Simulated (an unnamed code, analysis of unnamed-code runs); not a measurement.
## V_H (0) in a 72-atom cell of MgH2 (P4_2/mnm)

How does the lattice of MgH2 (P4_2/mnm) respond to V_H at charge 0, and which states lie at the filling edge? The model is a cell of 72 host atoms with 1 H taken out.

Program: the unnamed code. Level of theory: plane-wave PAW DFT, LDA; relaxation and single points of a defect supercell. Results are calculated unless marked as measured.

## 1. Set-up

The cell holds 71 atoms: 24 Mg and 47 H. Its edges and angles: a = 8.858 Å, b = 8.858 Å, c = 8.919 Å, α = 90.0°, β = 90.0°, γ = 90.0°. It derives from MgH2 (space group P4_2/mnm). Nearest the centre at fractional (0.402, 0.598, 0.500): Mg25 at 1.91 Å, Mg61 at 1.93 Å, Mg67 at 1.93 Å, H47 at 2.45 Å, H34 at 2.71 Å, H28 at 2.71 Å, H32 at 2.71 Å, H27 at 2.71 Å.

As a file:

```xyz
71
Lattice="8.8582 0.0000 0.0000 0.0000 8.8582 0.0000 0.0000 0.0000 8.9195" Properties=species:S:1:pos:R:3 pbc="T T T"
Mg    2.2146    2.2146    1.4866
Mg    0.0000    0.0000    0.0000
H     3.0810    3.0810    0.0000
H     3.5627    0.8664    1.4866
H     1.3482    1.3482    0.0000
H     0.8664    3.5627    1.4866
Mg    2.2146    2.2146    4.4597
Mg    0.0000    0.0000    2.9732
H     3.0810    3.0810    2.9732
H     3.5627    0.8664    4.4597
H     1.3482    1.3482    2.9732
H     0.8664    3.5627    4.4597
Mg    2.2146    2.2146    7.4329
Mg    0.0000    0.0000    5.9463
H     3.0810    3.0810    5.9463
H     3.5627    0.8664    7.4329
H     1.3482    1.3482    5.9463
H     0.8664    3.5627    7.4329
Mg    2.2146    6.6437    1.4866
Mg    0.0000    4.4291    0.0000
H     3.0810    7.5101    0.0000
H     3.5627    5.2955    1.4866
H     1.3482    5.7773    0.0000
H     0.8664    7.9919    1.4866
Mg    2.2146    6.6437    4.4597
Mg    0.0000    4.4291    2.9732
H     3.0810    7.5101    2.9732
H     1.3482    5.7773    2.9732
H     0.8664    7.9919    4.4597
Mg    2.2146    6.6437    7.4329
Mg    0.0000    4.4291    5.9463
H     3.0810    7.5101    5.9463
H     3.5627    5.2955    7.4329
H     1.3482    5.7773    5.9463
H     0.8664    7.9919    7.4329
Mg    6.6437    2.2146    1.4866
Mg    4.4291    0.0000    0.0000
H     7.5101    3.0810    0.0000
H     7.9919    0.8664    1.4866
H     5.7773    1.3482    0.0000
H     5.2955    3.5627    1.4866
Mg    6.6437    2.2146    4.4597
Mg    4.4291    0.0000    2.9732
H     7.5101    3.0810    2.9732
H     7.9919    0.8664    4.4597
H     5.7773    1.3482    2.9732
H     5.2955    3.5627    4.4597
Mg    6.6437    2.2146    7.4329
Mg    4.4291    0.0000    5.9463
H     7.5101    3.0810    5.9463
H     7.9919    0.8664    7.4329
H     5.7773    1.3482    5.9463
H     5.2955    3.5627    7.4329
Mg    6.6437    6.6437    1.4866
Mg    4.4291    4.4291    0.0000
H     7.5101    7.5101    0.0000
H     7.9919    5.2955    1.4866
H     5.7773    5.7773    0.0000
H     5.2955    7.9919    1.4866
Mg    6.6437    6.6437    4.4597
Mg    4.4291    4.4291    2.9732
H     7.5101    7.5101    2.9732
H     7.9919    5.2955    4.4597
H     5.7773    5.7773    2.9732
H     5.2955    7.9919    4.4597
Mg    6.6437    6.6437    7.4329
Mg    4.4291    4.4291    5.9463
H     7.5101    7.5101    5.9463
H     7.9919    5.2955    7.4329
H     5.7773    5.7773    5.9463
H     5.2955    7.9919    7.4329
```

Known beforehand: the electronic dielectric constant, (4.16, 4.16, 4.21), and the static one, (11.89, 11.89, 8.50), from a response run on this crystal (DFPT, PBEsol) at that run's own cell.

The cell's shortest repeat is 8.9 Å.

Spin is on, and the cell's moment is fixed at 1 μB.

## 2. Relaxation, LDA

Each atom starts 0.05 Å or so off its site in a random direction: a symmetric start keeps its symmetry, and would miss off-centre moves and Jahn–Teller distortions. Forces are taken at the zone centre alone. The electron count is odd, so at least one spin is unpaired; this run locks the moment at 1 μB.

File q0_M1.relax_smeared/input.yaml:

```yaml
crystal:
  lattice:
    - [4.42912451, 0.0, 0.0]
    - [0.0, 4.42912451, 0.0]
    - [0.0, 0.0, 2.9731592]
  atoms:
    - { symbol: Mg, position: [0.5, 0.5, 0.5] }
    - { symbol: Mg, position: [0.0, 0.0, 0.0] }
    - { symbol: H, position: [0.69561272, 0.69561272, 0.0] }
    - { symbol: H, position: [0.80438728, 0.19561272, 0.5] }
    - { symbol: H, position: [0.30438728, 0.30438728, 0.0] }
    - { symbol: H, position: [0.19561272, 0.80438728, 0.5] }
  supercell: [2, 2, 3]
  defects: [{ vacancy: 27 }]
basis:
  ecutwfc: 420
  xc_grid: 2
hamiltonian:
  xc: lda
kpoints:
  mp_grid: { grid: [1, 1, 1] }
magnetization:
  spin_polarized: true
  initial_magnetization: 1
  spin_locking: { lock_magnetization: hard }
scf:
  occupations: { method: fermi_dirac, width: 0.01 }
  max_iter: 80
output:
  forces: true
  charged_corrections: { epsilon: [4.16, 4.16, 4.21], static_epsilon: [11.89, 11.89, 8.5] }
relax:
  f_tol: 0.01
  max_steps: 80
  random_displacement: { amplitude: 0.05, seed: 8 }
checkpoint:
  write: "../q0_M1.relax_smeared.run"
  compress: false
  write_wavefunctions: true
  write_every: 100000
```

Launch:

```bash
dft run input.yaml --threads 4 --pin off --max-ram 7536MiB --backend cpu --events-out ev --progress --plain --runs-dir out
```

Numbers of over 12 decimals in the logs are rounded to 6 here.

The program printed:

```text
[... repeated set-up lines and file paths are left out, and long positions are rounded to six places ...]
Engine: dft, x86_64-unknown-linux-gnu
Pseudopotentials: kind: paw
Pseudopotential: Mg, paw, valence charge 10, recommended cutoff 420 eV (normal), Mg.paw
Pseudopotential: H, paw, valence charge 1, recommended cutoff 420 eV (normal), H.paw
Functional definition: SPW92
  exchange = slater_x
  correlation = pw_c
Crystal: 71 atoms, lattice volume = 699.899 Å³
Basis set: ecut = 420 eV, 13653 PW (Γ), exchange–correlation on 120×120×120 points (8 copies of the dense FFT grid, shifted against one another)
Bands: 215, of which v1, the nominal top of the filled ones, is band 144 counted from 1 (143 counted from 0)
Symmetry: 1 space group operations
k-points: 1
Non-local potential: Mg, projectors of the file, l = 0: 3, l = 1: 2, l = 2: 1
Non-local potential: H, projectors of the file, l = 0: 2, l = 1: 1
PAW form: soft (Blöchl's): semilocal exchange-correlation on the pseudo side does not see the compensation charge
PAW frozen core: Mg, regenerated for the run's functional, and the local potential with it (the file was generated under x = pbe(κ = 0.804, μ = 0.219515), c = pbe(β = 0.066725))
PAW one-centre angular grid: Mg, 110 points (default); XC on 64 Gauss nodes
PAW one-centre angular grid: H, 110 points (default); XC on 64 Gauss nodes
Initial density: superposition of atomic densities (chi_scale 0.1, normalization cell, long waves kept (reshape's long-wave potential 0.02 eV rms))
Starting moments: Σ|m| = 1 μB on 71 of 71 sites
Initial wavefunctions: pseudopotential atomic-orbital guess
Functional: x = slater, c = lda
SCF iter   1: F=—  HF=-46400.296540 eV  |F-HF|=—  |Δ(HF+E_count)|=         —  Δρ=4.05e-2 (↑4.04e-2 ↓4.05e-2)  dr2=4.02e1  dr2_m=4.72e-2  M=1.000 μB ∫|m|=1.020 μB  β_m=0.30  ethr=3.10e-3  ⟨swp⟩=6.0  Hψ=1700  notcnv=0  defer=28
preconditioner: auto → Resta (q_TF=auto, 2.352 Å⁻¹)  ε∞=2.7  [insulator: Δε(μ)=1.185 eV  Ē_g=10.595 eV  σ=0.010 eV  W_gap=1.00  n_scr=170 (ndim 8)  ℏωp=13.7 eV  f_vac=0.000  D(μ)=0.00/eV (n_scr^D=0)  ε∞_Penn≈2.7]
spin=Collinear: Resta preconditioning applied to the charge; magnetization (m = ρ↑ − ρ↓) channel mixes plain (no charge-response kernel on spin).
SCF iter   2: F=—  HF=-46391.772796 eV  |F-HF|=—  |Δ(HF+E_count)|=    8.52e0  Δρ=2.71e-2 (↑2.70e-2 ↓2.71e-2)  dr2=1.90e1  dr2_m=2.72e-2  M=1.000 μB ∫|m|=1.018 μB  β_m=0.62  ethr=3.10e-3  ⟨swp⟩=2.0  Hψ=547  notcnv=0  defer=129
SCF iter   3: F=—  HF=-46384.344889 eV  |F-HF|=—  |Δ(HF+E_count)|=    7.43e0  Δρ=2.59e-3 (↑2.59e-3 ↓2.52e-3)  dr2=1.01e-1  dr2_m=4.92e-4  M=1.000 μB ∫|m|=1.026 μB  β_m=0.66  ethr=3.10e-3  ⟨swp⟩=7.0  Hψ=677  notcnv=0  defer=129
SCF iter   4: F=—  HF=-46384.363192 eV  |F-HF|=—  |Δ(HF+E_count)|=   1.83e-2  Δρ=1.01e-3 (↑1.01e-3 ↓9.61e-4)  dr2=1.14e-2  dr2_m=5.18e-5  M=1.000 μB ∫|m|=1.026 μB  β_m=0.80  ethr=3.53e-5  ⟨swp⟩=4.5  Hψ=751  notcnv=0  defer=130
SCF iter   5: F=—  HF=-46384.367379 eV  |F-HF|=—  |Δ(HF+E_count)|=   4.19e-3  Δρ=6.73e-5 (↑6.35e-5 ↓6.73e-5)  dr2=1.02e-4  dr2_m=2.77e-7  M=1.000 μB ∫|m|=1.027 μB  β_m=0.88  ethr=3.99e-6  ⟨swp⟩=4.0  Hψ=417  notcnv=0  defer=130
SCF iter   6: F=—  HF=-46384.367362 eV  |F-HF|=—  |Δ(HF+E_count)|=   1.69e-5  Δρ=1.51e-5 (↑1.45e-5 ↓1.51e-5)  dr2=6.36e-6  dr2_m=5.52e-8  M=1.000 μB ∫|m|=1.027 μB  β_m=0.94  ethr=3.55e-8  ⟨swp⟩=2.0  Hψ=517  notcnv=0  defer=130
SCF iter   7: F=-46384.367364 eV  HF=-46384.367364 eV  |F-HF|=1.94e-7  |Δ(HF+E_count)|=   1.29e-6  Δρ=2.90e-6 (↑2.87e-6 ↓2.90e-6)  dr2=3.28e-7  dr2_m=5.83e-10  M=1.000 μB ∫|m|=1.027 μB  ethr=8.71e-10  ⟨swp⟩=4.0  Hψ=1030  notcnv=0
SCF 1 converged in 7 iterations: F = -46384.367364 eV  dr2 = 3.28e-7
  greatest PAW one-centre occupation: 1.000 electrons in one spin orbital (limit 2), on the Mg atom at site 60 (counted from 0), in its partial waves of l = 1
relax step   1: F+E_penalty+E_count = -46384.36736357 eV  Δ(F+E_penalty+E_count) = +0.000e0 eV  max|allowed force component| = 4.891e-1 eV/Å  Δτ_max = 0.0000 Å  (7 SCF iters, dr2 threshold 2.50e-6 eV, accepted)
[... the SCF cycles and remarks between the steps are left out from here to the last step ...]
relax step   2: F+E_penalty+E_count = -46384.62904622 eV  Δ(F+E_penalty+E_count) = -2.617e-1 eV  max|allowed force component| = 2.756e-1 eV/Å  Δτ_max = 0.1120 Å  (5 SCF iters, dr2 threshold 1.50e-5 eV, accepted)
relax step   3: F+E_penalty+E_count = -46384.75152126 eV  Δ(F+E_penalty+E_count) = -1.225e-1 eV  max|allowed force component| = 1.329e-2 eV/Å  Δτ_max = 0.0685 Å  (5 SCF iters, dr2 threshold 4.75e-6 eV, accepted)
relax step   4: F+E_penalty+E_count = -46384.75152135 eV  Δ(F+E_penalty+E_count) = -9.211e-8 eV  max|allowed force component| = 1.330e-2 eV/Å  Δτ_max = 0.0000 Å  (3 SCF iters, accepted)
SCF iter   1: F=—  HF=-46384.752185 eV  |F-HF|=—  |Δ(HF+E_count)|=         —  Δρ=1.85e-4 (↑1.85e-4 ↓1.81e-4)  dr2=6.62e-4  dr2_m=9.53e-7  M=1.000 μB ∫|m|=1.026 μB  β_m=0.30  ethr=3.07e-6  ⟨swp⟩=6.0  Hψ=1024  notcnv=0  defer=128
SCF iter   2: F=—  HF=-46384.752095 eV  |F-HF|=—  |Δ(HF+E_count)|=   8.96e-5  Δρ=1.31e-4 (↑1.31e-4 ↓1.29e-4)  dr2=3.39e-4  dr2_m=4.96e-7  M=1.000 μB ∫|m|=1.026 μB  β_m=0.65  ethr=2.31e-7  ⟨swp⟩=1.0  Hψ=496  notcnv=0  defer=128
SCF iter   3: F=—  HF=-46384.752007 eV  |F-HF|=—  |Δ(HF+E_count)|=   8.86e-5  Δρ=7.26e-6 (↑7.26e-6 ↓7.18e-6)  dr2=1.39e-6  dr2_m=2.23e-9  M=1.000 μB ∫|m|=1.026 μB  β_m=0.78  ethr=1.18e-7  ⟨swp⟩=2.0  Hψ=523  notcnv=0  defer=128
SCF iter   4: F=—  HF=-46384.751974 eV  |F-HF|=—  |Δ(HF+E_count)|=   3.31e-5  Δρ=1.77e-6 (↑1.72e-6 ↓1.77e-6)  dr2=1.04e-7  dr2_m=7.74e-11  M=1.000 μB ∫|m|=1.026 μB  β_m=0.89  ethr=3.48e-11  ⟨swp⟩=4.0  Hψ=1106  notcnv=0
SCF iter   5: F=-46384.751974 eV  HF=-46384.751974 eV  |F-HF|=1.75e-10  |Δ(HF+E_count)|=  5.82e-10  Δρ=2.68e-7 (↑2.67e-7 ↓2.68e-7)  dr2=1.65e-9  dr2_m=5.43e-12  M=1.000 μB ∫|m|=1.026 μB  ethr=3.48e-11  ⟨swp⟩=3.0  Hψ=820  notcnv=0
SCF 5 converged in 5 iterations: F = -46384.751974 eV  dr2 = 1.65e-9
relax step   5: F+E_penalty+E_count = -46384.75197381 eV  Δ(F+E_penalty+E_count) = -4.525e-4 eV  max|allowed force component| = 9.298e-4 eV/Å  Δτ_max = 0.0047 Å  (5 SCF iters, accepted)
NSCF: frozen V_eff on 1 k-points
the search or the solves at the SCF's close seem to have found levels that the self-consistency loop had missed (the run counts 2). By its estimate they hold under 1e-12 electrons; where the run keeps them, the occupations were computed again with them
SCF converged after 5 iterations
Magnetization: 1.0000 μB (144.0000 up, 143.0000 down)
Absolute magnetization: 1.0266 μB (∫|ρ↑−ρ↓|, with the PAW one-centre terms)
Spin contamination: 0.0011 ħ² per cell (⟨S²⟩ above its minimum at these occupations)
Per-site moments (μB) at R_I (Å): [(0.00092002, 0.786250), (0.00049843, 0.785505), (0.00207218, 0.788438), [... 68 left out ...]
Free energy (F): -46384.751974 eV
Harris-Foulkes:  -46384.751974 eV  (|F-HF|=1.75e-10)
Internal energy: -46384.751974 eV  (E = F + TS)
E sigma→0 (E₀):  -46384.751974 eV
Fermi energy:    4.812426 (↑ 5.436654, ↓ 3.436526) eV
--- Per-component energies (eV) ---
  E_band       = -8922.677105
  E_kinetic    = 2486.436572
  E_local      = -40940.185687  (includes V_loc(G=0)·N_el)
  E_nonlocal   = 2367.936119
  E_hartree    = 14661.070136
  E_xc         = -1118.836724
  E_vxc        = -1457.181532  (∫ρ·V_xc dr)
  E_paw        = -6524.940437  (= ΣΔE_a)
  E_vpaw       = -701.764520  (= ΣTr[D̂ρ^β])
  E_aug_tail   = -0.058411  (compensation charges beyond the density's cutoff)
  E_ewald      = -17319.785047
  E_core_change = 3.611504  (= ΣΔE_core)
  E_smearing   = -0.000000  (= −TS)
  E_closure    = 0.000000  (closes the sum)
  Σ components = -46384.751974   (vs F -46384.751974, Δ=0.00e0)
--- Forces (eV/Å), atoms counted from 1 ---
  atom   1  Mg    -0.00039133     0.00019429    -0.00014764
  atom   2  Mg     0.00065098    -0.00075014    -0.00015715
  [... 6 atoms left out ...]
  atom   9  H      0.00022930     0.00005186    -0.00028284
  [... 15 atoms left out ...]
  atom  25  Mg     0.00041794    -0.00084222    -0.00005680
  [... 2 atoms left out ...]
  atom  28  H      0.00007902    -0.00000676     0.00016540
  [... 3 atoms left out ...]
  atom  32  H      0.00019177     0.00016339     0.00027716
  [... 1 atom left out ...]
  atom  34  H     -0.00043086     0.00004186     0.00026418
  [... 12 atoms left out ...]
  atom  47  H     -0.00071728     0.00054998    -0.00002899
  [... 13 atoms left out ...]
  atom  61  Mg    -0.00010158    -0.00011431    -0.00021636
  [... 2 atoms left out ...]
  atom  64  H     -0.00020780     0.00036616    -0.00034872
  [... 2 atoms left out ...]
  atom  67  Mg    -0.00063182     0.00046849     0.00023106
  [... 2 atoms left out ...]
  atom  70  H      0.00043614     0.00034938    -0.00016022
  [... 1 atom left out ...]
  max |Σ_I F_I| component: 2.77e-6 eV/Å
--- Band table (eV) ---
  k-point 0 ↑: bands = ["-70.9029", "-70.8669", "-70.8656", "-70.8058", [... 207 left out ...] "13.9267", "13.9351", "13.9389", "13.9461"]
  k-point 0 ↓: bands = ["-70.8834", "-70.8474", "-70.8461", "-70.8026", [... 207 left out ...] "13.9514", "13.9591", "13.9900", "13.9918"]
--- Relaxed structure (5 steps of the walk, 5 accepted, 0 SCFs on fresh bases) ---
  F+E_penalty+E_count = -46384.75197381 eV   max|allowed force component| = 9.298e-4 eV/Å
  atoms:
    - { symbol: Mg, position: [0.248806, 0.249747, 0.166244] }
    - { symbol: Mg, position: [-0.000247, -0.000157, -0.000287] }
    [... 6 atoms left out ...]
    - { symbol: H, position: [0.346035, 0.348916, 0.332687] }
    [... 15 atoms left out ...]
    - { symbol: Mg, position: [0.250351, 0.749287, 0.499705] }
    [... 2 atoms left out ...]
    - { symbol: H, position: [0.152526, 0.651398, 0.333441] }
    [... 3 atoms left out ...]
    - { symbol: H, position: [0.348205, 0.847090, 0.665978] }
    [... 1 atom left out ...]
    - { symbol: H, position: [0.152567, 0.651360, 0.665948] }
    [... 12 atoms left out ...]
    - { symbol: H, position: [0.595522, 0.404114, 0.499697] }
    [... 13 atoms left out ...]
    - { symbol: Mg, position: [0.499509, 0.500093, 0.331452] }
    [... 2 atoms left out ...]
    - { symbol: H, position: [0.650712, 0.653529, 0.332691] }
    [... 2 atoms left out ...]
    - { symbol: Mg, position: [0.499555, 0.500055, 0.667974] }
    [... 2 atoms left out ...]
    - { symbol: H, position: [0.650690, 0.653548, 0.666759] }
    [... 1 atom left out ...]
```

It took 11 s on 4 threads of Intel Xeon Platinum 8488C (Sapphire Rapids), shared host; peak memory 1.2 GiB.

Step by step:

```tsv
step	energy less that of the first step (eV)	largest force component (eV/Å)
1	0.0000	0.4891
2	-0.2617	0.2756
3	-0.3842	0.0133
4	-0.3842	0.0133
5	-0.3846	0.0009
```

The atoms that moved most (Å, from the sites as typed, ahead of the random displacement, the mean shift of all atoms taken out):

```tsv
atom	dx	dy	dz	length
H12	-0.020	-0.010	0.000	0.023
H65	0.010	0.020	0.000	0.023
H47	-0.015	0.015	0.000	0.021
Mg67	0.002	-0.002	0.014	0.014
Mg61	0.001	-0.001	-0.014	0.014
H3	0.006	-0.013	0.000	0.014
H34	0.009	-0.010	-0.004	0.014
H27	0.010	-0.009	0.004	0.014
```

The largest force component ends at 0.0009 eV/Å, within the tolerance of 0.01 eV/Å. The energy fell by 0.38 eV, counted from the randomly displaced start.

The atoms nearest to the centre after the run:

```tsv
atom	distance (Å)
Mg25	1.900
Mg67	1.933
Mg61	1.937
H47	2.424
H32	2.701
H70	2.702
H34	2.703
H27	2.704
H64	2.705
H15	2.706
H28	2.706
H9	2.708
```

(Part 1 of 2 ends here.)

[Logs are printed without paths, hosts, clocks, repeated set-up lines and the standing remarks that a program may print on its own settings, such as how far it seeks lower states.]

[Hosts, paths, dates, database ids (printed as entryN), source tags and the programs' standing remarks are cut or masked in the printed files.]

[A defect's name tells the site on which it was built; relaxed atoms can leave that site.]

[For some hosts the program warned that the k-mesh of the response run may be too coarse for force constants and the static dielectric constant; such warnings are not shown here.]
